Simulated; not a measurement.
## Charge state +1 of Cs_B in BP (F-43m)

Wanted: the geometry of Cs_B at charge +1 in BP (F-43m), and the states that it brings. We take a cell of 54 host atoms with 1 B taken out and 1 Cs put in.

Main program and level: unnamed code; plane-wave PAW DFT, r2SCAN; relaxation and single points of a defect supercell at fixed charge in a uniform background.

## 1. Set-up

The cell holds 54 atoms: 26 B, 27 P and 1 Cs. Its edges and angles: a = 9.623 Å, b = 9.623 Å, c = 9.623 Å, α = 60.0°, β = 60.0°, γ = 60.0°. It derives from BP (space group F-43m). Nearest the centre at fractional (0.667, 0.333, 0.667): Cs47 at 0.00 Å, P22 at 1.96 Å, P40 at 1.96 Å, P24 at 1.96 Å, P28 at 1.96 Å, B41 at 3.21 Å, B35 at 3.21 Å, B29 at 3.21 Å. The cell carries charge +1.

The host's dielectric constants go in as inputs: 9.31 for the electrons alone, 9.42 with the ions, computed on the host (DFPT, PBEsol, on the r2SCAN cell), and a cell off the functional's own equilibrium shifts the ionic part.

The cell's shortest repeat is 9.6 Å.

Spin is on, and the cell's moment is fixed at 3 μB.

## 2. Geometry, r2SCAN

Each atom starts 0.05 Å or so off its site in a random direction: a symmetric start keeps its symmetry, and would miss off-centre moves and Jahn–Teller distortions. Forces are taken on a 2×2×2 shifted mesh. The cell holds 1 electron fewer than the neutral one, with a uniform background that keeps it neutral on the whole. The moment is locked at 3 μB to get this spin state; other moments, where tried, are runs of their own.

qp1_M3.relax/input.yaml reads:

```yaml
crystal:
  lattice:
    - [0.0, 6.80455623, 6.80455623]
    - [6.80455623, 0.0, 6.80455623]
    - [6.80455623, 6.80455623, 0.0]
  atoms:
    - { symbol: B, position: [0.0, 0.0, 0.0] }
    - { symbol: P, position: [0.25, 0.25, 0.25] }
    - { symbol: B, position: [0.0, 0.0, 0.33333333] }
    - { symbol: P, position: [0.25, 0.25, 0.58333333] }
    - { symbol: B, position: [0.0, 0.0, 0.66666667] }
    - { symbol: P, position: [0.25, 0.25, 0.91666667] }
    - { symbol: B, position: [0.0, 0.33333333, 0.0] }
    - { symbol: P, position: [0.25, 0.58333333, 0.25] }
    - { symbol: B, position: [0.0, 0.33333333, 0.33333333] }
    - { symbol: P, position: [0.25, 0.58333333, 0.58333333] }
    - { symbol: B, position: [0.0, 0.33333333, 0.66666667] }
    - { symbol: P, position: [0.25, 0.58333333, 0.91666667] }
    - { symbol: B, position: [0.0, 0.66666667, 0.0] }
    - { symbol: P, position: [0.25, 0.91666667, 0.25] }
    - { symbol: B, position: [0.0, 0.66666667, 0.33333333] }
    - { symbol: P, position: [0.25, 0.91666667, 0.58333333] }
    - { symbol: B, position: [0.0, 0.66666667, 0.66666667] }
    - { symbol: P, position: [0.25, 0.91666667, 0.91666667] }
    - { symbol: B, position: [0.33333333, 0.0, 0.0] }
    - { symbol: P, position: [0.58333333, 0.25, 0.25] }
    - { symbol: B, position: [0.33333333, 0.0, 0.33333333] }
    - { symbol: P, position: [0.58333333, 0.25, 0.58333333] }
    - { symbol: B, position: [0.33333333, 0.0, 0.66666667] }
    - { symbol: P, position: [0.58333333, 0.25, 0.91666667] }
    - { symbol: B, position: [0.33333333, 0.33333333, 0.0] }
    - { symbol: P, position: [0.58333333, 0.58333333, 0.25] }
    - { symbol: B, position: [0.33333333, 0.33333333, 0.33333333] }
    - { symbol: P, position: [0.58333333, 0.58333333, 0.58333333] }
    - { symbol: B, position: [0.33333333, 0.33333333, 0.66666667] }
    - { symbol: P, position: [0.58333333, 0.58333333, 0.91666667] }
    - { symbol: B, position: [0.33333333, 0.66666667, 0.0] }
    - { symbol: P, position: [0.58333333, 0.91666667, 0.25] }
    - { symbol: B, position: [0.33333333, 0.66666667, 0.33333333] }
    - { symbol: P, position: [0.58333333, 0.91666667, 0.58333333] }
    - { symbol: B, position: [0.33333333, 0.66666667, 0.66666667] }
    - { symbol: P, position: [0.58333333, 0.91666667, 0.91666667] }
    - { symbol: B, position: [0.66666667, 0.0, 0.0] }
    - { symbol: P, position: [0.91666667, 0.25, 0.25] }
    - { symbol: B, position: [0.66666667, 0.0, 0.33333333] }
    - { symbol: P, position: [0.91666667, 0.25, 0.58333333] }
    - { symbol: B, position: [0.66666667, 0.0, 0.66666667] }
    - { symbol: P, position: [0.91666667, 0.25, 0.91666667] }
    - { symbol: B, position: [0.66666667, 0.33333333, 0.0] }
    - { symbol: P, position: [0.91666667, 0.58333333, 0.25] }
    - { symbol: B, position: [0.66666667, 0.33333333, 0.33333333] }
    - { symbol: P, position: [0.91666667, 0.58333333, 0.58333333] }
    - { symbol: Cs, position: [0.66666667, 0.33333333, 0.66666667] }
    - { symbol: P, position: [0.91666667, 0.58333333, 0.91666667] }
    - { symbol: B, position: [0.66666667, 0.66666667, 0.0] }
    - { symbol: P, position: [0.91666667, 0.91666667, 0.25] }
    - { symbol: B, position: [0.66666667, 0.66666667, 0.33333333] }
    - { symbol: P, position: [0.91666667, 0.91666667, 0.58333333] }
    - { symbol: B, position: [0.66666667, 0.66666667, 0.66666667] }
    - { symbol: P, position: [0.91666667, 0.91666667, 0.91666667] }
  host:
    repeats: [3, 3, 3]
    atoms:
      - { symbol: B, position: [0.0, 0.0, 0.0] }
      - { symbol: P, position: [0.75, 0.75, 0.75] }
total_charge: 1
basis:
  ecutwfc: 500
  xc_grid: 2
hamiltonian:
  xc: r2scan
  pseudopotentials: { kind: paw, paw: { folder: soft_1 } }
kpoints:
  mp_grid: { grid: [2, 2, 2], shift: [0.5, 0.5, 0.5] }
magnetization:
  spin_polarized: true
  initial_magnetization: 3
  spin_locking: { lock_magnetization: hard }
scf:
  occupations: { method: fixed }
  max_iter: 80
output:
  forces: true
  charged_corrections:
    epsilon: 9.31
    static_epsilon: 9.42
    defect_position: [0.666667, 0.333333, 0.666667]
relax:
  f_tol: 0.02
  max_steps: 80
  random_displacement: { amplitude: 0.05, seed: 9078 }
checkpoint:
  write: "../qp1_M3.relax.run"
  compress: false
  write_wavefunctions: true
  write_every: 100000
```

Run with:

```bash
$ dft run input.yaml --threads 4 --pin off --max-ram 7536MiB --backend cpu --events-out ev --progress --plain --runs-dir out
```

Numbers of over 12 decimals in the logs are rounded to 6 here.

What it wrote:

```text
[... repeated set-up lines and file paths are left out, and long positions are rounded to six places ...]
Warning: This run holds its total moment fixed (magnetization.spin_locking.lock_magnetization: hard) and mixes its density by anderson or broyden (scf.mixing.algorithm, typed or taken by auto). [...]
Engine: dft, aarch64-unknown-linux-gnu
Pseudopotentials: kind: paw
Pseudopotential: B, paw, valence charge 3, recommended cutoff 500 eV (meta_gga), soft_1/B.paw
Pseudopotential: P, paw, valence charge 5, recommended cutoff 500 eV (meta_gga), soft_1/P.paw
Pseudopotential: Cs, paw, valence charge 9, recommended cutoff 500 eV (meta_gga), soft_1/Cs.paw
Functional definition: r2SCAN
  parameter k0 = 0.174
  parameter k1 = 0.065
  parameter a1 = 4.9479
  exchange = r2scan_x(k0 = k0, k1 = k1, a1 = a1)
  correlation = r2scan_c
Crystal: 54 atoms, lattice volume = 630.129 Å³
Basis set: ecut = 500 eV, 16049 PW (Γ), exchange–correlation on 144×144×144 points (8 copies of the dense FFT grid, shifted against one another)
Bands: 166, of which v1, the nominal top of the filled ones, is band 111 counted from 1 (110 counted from 0)
Symmetry: 1 space group operations
k-points: 4 of 8 (time reversal used)
Non-local potential: B, projectors of the file, l = 0: 2, l = 1: 2, l = 2: 1
Non-local potential: P, projectors of the file, l = 0: 2, l = 1: 2, l = 2: 1
Non-local potential: Cs, projectors of the file, l = 0: 3, l = 1: 2, l = 2: 2, l = 3: 2
PAW form: soft (Blöchl's): semilocal exchange-correlation on the pseudo side does not see the compensation charge
PAW frozen core: B, regenerated for the run's functional (the file was generated under x = pbe(κ = 0.804, μ = 0.219515), c = pbe(β = 0.066725))
PAW frozen core: P, regenerated for the run's functional (the file was generated under x = pbe(κ = 0.804, μ = 0.219515), c = pbe(β = 0.066725))
PAW frozen core: Cs, regenerated for the run's functional (the file was generated under x = pbe(κ = 0.804, μ = 0.219515), c = pbe(β = 0.066725))
PAW one-centre angular grid: B, 302 points (default); XC on 223 of its mesh's 2233 points in the sphere
PAW one-centre angular grid: P, 302 points (default); XC on 160 Gauss nodes
PAW one-centre angular grid: Cs, 302 points (default); XC on 160 Gauss nodes
Initial density: superposition of atomic densities (chi_scale 0.1, normalization cell, long waves kept (reshape's long-wave potential 0.05 eV rms))
Starting moments: Σ|m| = 3 μB on 54 of 54 sites
Initial wavefunctions: pseudopotential atomic-orbital guess
Functional: x = r2scan, c = r2scan; τ floored in thin density (d = 2e-4 eV/Å³)
SCF iter   1: F=—  HF=-30268.791562 eV  |F-HF|=—  |Δ(HF+E_count)|=         —  Δρ=4.38e-2 (↑4.38e-2 ↓4.15e-2)  dr2=6.54e1  dr2_τ=1.43e0  dr2_m=9.25e-2  M=3.000 μB ∫|m|=3.007 μB  β_m=1.20  ethr=3.10e-3  ⟨swp⟩=6.8  Hψ=5674  notcnv=0  defer=416
preconditioner: auto → Resta (q_TF=auto, 2.291 Å⁻¹)  ε∞=4.5  [insulator: Δε(μ)=0.157 eV  Ē_g=11.624 eV  n_scr=136 (ndim 8)  ℏωp=21.9 eV  f_vac=0.000  ε∞_Penn≈4.5]
spin=Collinear: Resta preconditioning applied to the charge; magnetization (m = ρ↑ − ρ↓) channel mixes plain (no charge-response kernel on spin).
SCF iter   2: F=—  HF=-30260.485879 eV  |F-HF|=—  |Δ(HF+E_count)|=    8.31e0  Δρ=2.97e-2 (↑2.95e-2 ↓2.97e-2)  dr2=2.45e1  dr2_τ=5.54e-2  dr2_m=2.04e-2  M=3.000 μB ∫|m|=3.091 μB  β_m=1.20  ethr=3.10e-3  ⟨swp⟩=3.6  Hψ=2258  notcnv=0  defer=428  κ⁻¹=1.0e0(r=1)
SCF iter   3: F=—  HF=-30257.081492 eV  |F-HF|=—  |Δ(HF+E_count)|=    3.40e0  Δρ=1.38e-2 (↑1.38e-2 ↓1.37e-2)  dr2=4.47e0  dr2_τ=1.65e-2  dr2_m=1.42e-2  M=3.000 μB ∫|m|=3.131 μB  β_m=1.20  ethr=3.10e-3  ⟨swp⟩=3.5  Hψ=1870  notcnv=0  defer=425  κ⁻¹=7.0e-2(r=2)
SCF iter   4: F=—  HF=-30256.754579 eV  |F-HF|=—  |Δ(HF+E_count)|=   3.27e-1  Δρ=5.30e-3 (↑5.20e-3 ↓5.30e-3)  dr2=7.72e-1  dr2_τ=2.39e-3  dr2_m=2.74e-3  M=3.000 μB ∫|m|=3.068 μB  β_m=1.20  ethr=2.02e-3  ⟨swp⟩=3.0  Hψ=2249  notcnv=0  defer=422  κ⁻¹=1.1e-2(r=3)
SCF iter   5: F=—  HF=-30256.723242 eV  |F-HF|=—  |Δ(HF+E_count)|=   3.13e-2  Δρ=2.13e-3 (↑2.06e-3 ↓2.13e-3)  dr2=1.20e-1  dr2_τ=4.34e-4  dr2_m=6.45e-4  M=3.000 μB ∫|m|=3.055 μB  β_m=1.20  ethr=3.49e-4  ⟨swp⟩=4.0  Hψ=1855  notcnv=0  defer=428  κ⁻¹=2.5e-3(r=4)
SCF iter   6: F=—  HF=-30256.731297 eV  |F-HF|=—  |Δ(HF+E_count)|=   8.05e-3  Δρ=8.75e-4 (↑8.46e-4 ↓8.75e-4)  dr2=1.82e-2  dr2_τ=1.91e-4  dr2_m=1.13e-4  M=3.000 μB ∫|m|=3.060 μB  β_m=1.20  ethr=5.42e-5  ⟨swp⟩=3.0  Hψ=1886  notcnv=0  defer=428  κ⁻¹=4.8e-4(r=5)
SCF iter   7: F=—  HF=-30256.734648 eV  |F-HF|=—  |Δ(HF+E_count)|=   3.35e-3  Δρ=4.43e-4 (↑4.43e-4 ↓4.41e-4)  dr2=2.49e-3  dr2_τ=6.73e-5  dr2_m=4.89e-5  M=3.000 μB ∫|m|=3.063 μB  β_m=1.20  ethr=8.23e-6  ⟨swp⟩=3.5  Hψ=1818  notcnv=0  defer=428  κ⁻¹=5.6e-5(r=6)
SCF iter   8: F=—  HF=-30256.735665 eV  |F-HF|=—  |Δ(HF+E_count)|=   1.02e-3  Δρ=2.50e-4 (↑2.47e-4 ↓2.50e-4)  dr2=7.80e-4  dr2_τ=2.11e-5  dr2_m=3.94e-6  M=3.000 μB ∫|m|=3.061 μB  β_m=1.20  ethr=1.13e-6  ⟨swp⟩=2.0  Hψ=2177  notcnv=0  defer=428  κ⁻¹=1.2e-5(r=7)
SCF iter   9: F=—  HF=-30256.736100 eV  |F-HF|=—  |Δ(HF+E_count)|=   4.36e-4  Δρ=7.23e-5 (↑7.04e-5 ↓7.23e-5)  dr2=6.87e-5  dr2_τ=9.36e-7  dr2_m=3.01e-6  M=3.000 μB ∫|m|=3.060 μB  β_m=1.20  ethr=3.53e-7  ⟨swp⟩=2.0  Hψ=1780  notcnv=0  defer=428  κ⁻¹=2.2e-6(r=8)
SCF iter  10: F=—  HF=-30256.736155 eV  |F-HF|=—  |Δ(HF+E_count)|=   5.48e-5  Δρ=2.40e-5 (↑2.40e-5 ↓2.34e-5)  dr2=1.04e-5  dr2_τ=1.10e-7  dr2_m=2.30e-7  M=3.000 μB ∫|m|=3.061 μB  β_m=1.20  ethr=3.11e-8  ⟨swp⟩=2.9  Hψ=1825  notcnv=0  defer=428  κ⁻¹=7.5e-7(r=8)
SCF iter  11: F=-30256.736155 eV  HF=-30256.736156 eV  |F-HF|=9.85e-7  |Δ(HF+E_count)|=   1.03e-6  Δρ=1.08e-5 (↑9.94e-6 ↓1.08e-5)  dr2=1.86e-6  dr2_τ=5.13e-8  dr2_m=4.68e-8  M=3.000 μB ∫|m|=3.061 μB  ethr=4.52e-9  ⟨swp⟩=5.0  Hψ=3808  notcnv=0
SCF 1 converged in 11 iterations: F = -30256.736155 eV  dr2 = 1.86e-6
  greatest PAW one-centre occupation: 0.918 electrons in one spin orbital (limit 2), on the Cs atom at site 46 (counted from 0), in its partial waves of l = 0
relax step   1: F+E_penalty+E_count = -30256.73615518 eV  Δ(F+E_penalty+E_count) = +0.000e0 eV  max|allowed force component| = 1.260e1 eV/Å  Δτ_max = 0.0000 Å  (11 SCF iters, dr2 threshold 1.00e-5 eV, accepted)
[... the SCF cycles and remarks between the steps are left out from here to the last step ...]
relax step   2: F+E_penalty+E_count = -30267.76407756 eV  Δ(F+E_penalty+E_count) = -1.103e1 eV  max|allowed force component| = 6.742e0 eV/Å  Δτ_max = 0.1995 Å  (8 SCF iters, dr2 threshold 1.00e-4 eV, accepted)
[...]
SCF iter   3: F=—  HF=-30278.404045 eV  |F-HF|=—  |Δ(HF+E_count)|=   3.32e-5  Δρ=4.54e-5 (↑4.48e-5 ↓4.54e-5)  dr2=4.01e-5  dr2_τ=1.28e-7  dr2_m=1.73e-7  M=3.000 μB ∫|m|=3.156 μB  β_m=1.20  ethr=1.12e-7  ⟨swp⟩=2.1  Hψ=1600  notcnv=0  defer=425  κ⁻¹=1.6e-1(r=2)
SCF iter   4: F=—  HF=-30278.403842 eV  |F-HF|=—  |Δ(HF+E_count)|=   2.04e-4  Δρ=2.48e-5 (↑2.41e-5 ↓2.48e-5)  dr2=1.08e-5  dr2_τ=2.77e-8  dr2_m=6.13e-8  M=3.000 μB ∫|m|=3.156 μB  β_m=1.20  ethr=1.81e-8  ⟨swp⟩=2.4  Hψ=1700  notcnv=0  defer=423  κ⁻¹=8.9e-3(r=3)
SCF iter   5: F=—  HF=-30278.403843 eV  |F-HF|=—  |Δ(HF+E_count)|=   1.71e-6  Δρ=6.94e-6 (↑6.94e-6 ↓6.29e-6)  dr2=7.67e-7  dr2_τ=8.67e-9  dr2_m=4.76e-8  M=3.000 μB ∫|m|=3.156 μB  β_m=1.20  ethr=4.91e-9  ⟨swp⟩=2.5  Hψ=1811  notcnv=0  defer=423  κ⁻¹=1.9e-3(r=4)
SCF iter   6: F=—  HF=-30278.403844 eV  |F-HF|=—  |Δ(HF+E_count)|=   3.66e-7  Δρ=3.28e-6 (↑3.28e-6 ↓3.23e-6)  dr2=2.44e-7  dr2_τ=1.60e-9  dr2_m=7.01e-9  M=3.000 μB ∫|m|=3.156 μB  β_m=1.20  ethr=3.47e-10  ⟨swp⟩=2.5  Hψ=1833  notcnv=0  defer=423  κ⁻¹=4.4e-4(r=5)
SCF iter   7: F=—  HF=-30278.403844 eV  |F-HF|=—  |Δ(HF+E_count)|=   7.22e-8  Δρ=1.66e-6 (↑1.57e-6 ↓1.66e-6)  dr2=5.23e-8  dr2_τ=4.08e-10  dr2_m=1.30e-9  M=3.000 μB ∫|m|=3.156 μB  β_m=1.20  ethr=4.52e-11  ⟨swp⟩=5.2  Hψ=3935  notcnv=0  κ⁻¹=9.2e-5(r=6)
SCF iter   8: F=-30278.403844 eV  HF=-30278.403844 eV  |F-HF|=3.74e-9  |Δ(HF+E_count)|=   2.70e-8  Δρ=7.40e-7 (↑7.22e-7 ↓7.40e-7)  dr2=7.83e-9  dr2_τ=9.47e-11  dr2_m=5.06e-10  M=3.000 μB ∫|m|=3.156 μB  ethr=2.37e-11  ⟨swp⟩=4.1  Hψ=3155  notcnv=0
SCF 9 converged in 8 iterations: F = -30278.403844 eV  dr2 = 7.83e-9
relax step   9: F+E_penalty+E_count = -30278.40384374 eV  Δ(F+E_penalty+E_count) = -2.840e-4 eV  max|allowed force component| = 1.255e-2 eV/Å  Δτ_max = 0.0090 Å  (8 SCF iters, accepted)
NSCF: frozen V_eff on 4 k-points
the band table was solved once a step of the walk had ended and its energy, with any forces and stress, was formed, with the checks that follow a solve (8042 applications of the Hamiltonian). They found nothing against the state; [...]
iter 1 solved again at ethr=3.56e-12 eV; its pass at ethr=3.10e-3 eV (dr2=7.87e-9 eV) is discarded
SCF iter   1: F=—  HF=-30278.403844 eV  |F-HF|=—  |Δ(HF+E_count)|=         —  Δρ=7.40e-7 (↑7.22e-7 ↓7.40e-7)  dr2=7.87e-9  dr2_τ=9.48e-11  dr2_m=5.09e-10  M=3.000 μB ∫|m|=3.156 μB  β_m=1.20  ethr=3.56e-12  ⟨swp⟩=1.0  Hψ=3688  notcnv=0
SCF iter   2: F=-30278.403844 eV  HF=-30278.403844 eV  |F-HF|=1.76e-9  |Δ(HF+E_count)|=   3.61e-9  Δρ=5.20e-7 (↑5.08e-7 ↓5.20e-7)  dr2=4.44e-9  dr2_τ=3.56e-11  dr2_m=5.64e-11  M=3.000 μB ∫|m|=3.156 μB  ethr=3.56e-12  ⟨swp⟩=3.4  Hψ=2717  notcnv=0
SCF 10 converged in 2 iterations: F = -30278.403844 eV  dr2 = 4.44e-9
NSCF: frozen V_eff on 4 k-points
the band table was solved once a step of the walk had ended and its energy, with any forces and stress, was formed, with the checks that follow a solve (4909 applications of the Hamiltonian). They found nothing against the state; [...]
SCF converged after 2 iterations
Stability not checked: this state was not tested for a lower state beside it, because the mixer in use, unlike msr1, does not test its closes by its own steps (another_mixer; see scf.mixing.algorithm and scf.lower_state_search)
Magnetization: 3.0000 μB (112.0000 up, 109.0000 down)
Absolute magnetization: 3.1586 μB (∫|ρ↑−ρ↓|, with the PAW one-centre terms)
Spin contamination: 0.0222 ħ² per cell (⟨S²⟩ above its minimum at these occupations)
Per-site moments (μB) at R_I (Å): [(0.00212832, 0.807224), (0.018730, 0.804755), (0.00266731, 0.807377), [... 51 left out ...]
Free energy (F): -30278.403844 eV
Harris-Foulkes:  -30278.403844 eV  (|F-HF|=1.76e-9)
Internal energy: -30278.403844 eV  (E = F + TS)
E sigma→0 (E₀):  -30278.403844 eV
Fermi energy:    10.362102 (↑ 10.362102, ↓ 9.762737) eV
--- Per-component energies (eV) ---
  E_band       = 590.479182
  E_kinetic    = 3382.330350
  E_local      = -1649.304077  (includes V_loc(G=0)·N_el)
  E_nonlocal   = 1065.407975
  E_hartree    = 495.886994
  E_xc         = -2882.058315
  E_vxc        = -3059.477292  (∫ρ·V_xc dr)
  E_paw        = -22439.421879  (= ΣΔE_a)
  E_vpaw       = -279.018752  (= ΣTr[D̂ρ^β])
  E_aug_tail   = 0.000001  (compensation charges beyond the density's cutoff)
  E_vtau       = 138.766955  (kinetic-family band-sum trace: ∫τ·v_τ [+ j·A + Jᵃ·Aᵃ] dr)
  E_ewald      = -8248.362534
  E_core_change = -2.882358  (= ΣΔE_core)
  E_smearing   = -0.000000  (= −TS)
  E_closure    = -0.000000  (closes the sum)
  E_deformation_potential = 17.020575  (in the stress; not in F)
  Σ components = -30278.403844   (vs F -30278.403844, Δ=0.00e0)
--- Forces (eV/Å), atoms counted from 1 ---
  atom   1  B     -0.00201191     0.00067497     0.00038052
  atom   2  P      0.00183093     0.00300427     0.00011767
  [... 19 atoms left out ...]
  atom  22  P      0.00757498     0.00032397     0.00325898
  [... 1 atom left out ...]
  atom  24  P      0.00376671     0.00028500    -0.00688913
  atom  25  B     -0.00127326     0.00293010     0.00371804
  [... 2 atoms left out ...]
  atom  28  P     -0.00735630     0.00038829    -0.00557799
  atom  29  B     -0.00258007    -0.00060889     0.00249127
  [... 5 atoms left out ...]
  atom  35  B     -0.00133087     0.00219253    -0.00228966
  [... 4 atoms left out ...]
  atom  40  P     -0.00090657    -0.00196537     0.00050617
  atom  41  B     -0.00462793    -0.00480875     0.00065648
  [... 3 atoms left out ...]
  atom  45  B     -0.00136620    -0.00178113    -0.00545847
  [... 1 atom left out ...]
  atom  47  Cs     0.00028475    -0.01250613     0.00083401
  [... 7 atoms left out ...]
  max |Σ_I F_I| component: 2.99e-3 eV/Å
--- Charged-cell corrections in eV (Makov–Payne, q = +1.000 e, ε = 9.420) ---
  F (periodic)     = -30278.403844  (uncorrected; the corrections below are reported, never added to it)
  E_corr1          = +0.257494  (monopole, q²α_M/2εL)
  F Makov-Payne    = -30278.146350  (F + E_corr1; no measured alignment; for a localised charge, not one spread in a band: unchecked)
  no potential alignment in this run, which stands beside a crystal: run the host's input off dft write-host-input, and read the two finished runs by dft place-levels (neither reads a slab, a wire or a sheet, whose cell leaves a vacuum)
--- Band table (eV; the first three rows and the last of 8) ---
  k-point 0 ↑: bands = ["-12.5804", "-6.7072", "-5.7681", "-5.3742", [... 158 left out ...] "16.5775", "16.8261", "16.8265", "16.9143"]
  k-point 1 ↑: bands = ["-12.5802", "-6.5098", "-5.9933", "-5.6737", [... 158 left out ...] "16.0617", "16.1740", "16.2280", "16.2596"]
  [... further k-points left out ...]
--- Relaxed structure (9 steps of the walk, 9 accepted, 0 SCFs on fresh bases) ---
  F+E_penalty+E_count = -30278.40384374 eV   max|allowed force component| = 1.255e-2 eV/Å
  atoms:
    - { symbol: B, position: [0.000972, -0.000787, 0.000263] }
    - { symbol: P, position: [0.250411, 0.249926, 0.249666] }
    [... 19 atoms left out ...]
    - { symbol: P, position: [0.553966, 0.219656, 0.553213] }
    [... 1 atom left out ...]
    - { symbol: P, position: [0.551863, 0.217616, 1.011437] }
    - { symbol: B, position: [0.327905, 0.335158, 0.001432] }
    [... 2 atoms left out ...]
    - { symbol: P, position: [0.551876, 0.677988, 0.551104] }
    - { symbol: B, position: [0.328526, 0.335088, 0.668631] }
    [... 5 atoms left out ...]
    - { symbol: B, position: [0.327961, 0.667927, 0.668654] }
    [... 4 atoms left out ...]
    - { symbol: P, position: [1.012279, 0.217577, 0.551117] }
    - { symbol: B, position: [0.669357, -0.005744, 0.668655] }
    [... 3 atoms left out ...]
    - { symbol: B, position: [0.669376, 0.335106, 0.327796] }
    [... 1 atom left out ...]
    - { symbol: Cs, position: [0.669099, 0.334660, 0.668279] }
    [... 7 atoms left out ...]
```

Run time: 7.7 min. Hardware: 4 threads of Arm Neoverse V2, shared host; peak memory 3.6 GiB.

Relaxation path:

```
step  energy less that of the first step (eV)  largest force component (eV/Å)
   1                                   0.0000                         12.5959
   2                                 -11.0279                          6.7425
   3                                 -17.6369                          3.5685
   4                                 -20.7351                          1.5689
   5                                 -21.6528                          0.2626
   6                                 -21.6643                          0.0622
   7                                 -21.6667                          0.0392
   8                                 -21.6674                          0.0223
   9                                 -21.6677                          0.0126
```

The atoms that moved most (Å, from the sites as typed, ahead of the random displacement, the mean shift of all atoms taken out):

```
atom      dx      dy      dz  length
 P40  -0.437   0.428   0.428   0.746
 P28   0.427  -0.437   0.428   0.746
 P24   0.427   0.427  -0.437   0.745
 P22  -0.409  -0.408  -0.409   0.708
 B25   0.025  -0.031  -0.027   0.048
 B51  -0.031  -0.027   0.025   0.048
 B37  -0.031   0.024  -0.027   0.048
  B5  -0.027   0.025  -0.031   0.048
```

The largest force component ends at 0.0126 eV/Å, within the tolerance of 0.02 eV/Å. The energy fell by 21.67 eV, counted from the randomly displaced start.

Neighbours of Cs47 at the end:

```
atom  distance (Å)
 P24         2.697
 P40         2.697
 P28         2.698
 P22         2.712
 B11         3.213
 B43         3.214
 B53         3.214
  B5         3.244
  B9         3.244
 B37         3.244
 B51         3.245
 B25         3.245
 B35         3.246
 B41         3.273
 B45         3.273
 B29         3.274
```

[end of part 1 of 2]

[Logs are printed without paths, hosts, clocks, repeated set-up lines and the standing remarks that a program may print on its own settings, such as how far it seeks lower states.]

[Hosts, paths, dates, database ids (printed as entryN), source tags and the programs' standing remarks are cut or masked in the printed files.]

[A defect's name tells the site on which it was built; relaxed atoms can leave that site.]

[For some hosts the program warned that the k-mesh of the response run may be too coarse for force constants and the static dielectric constant; such warnings are not shown here.]
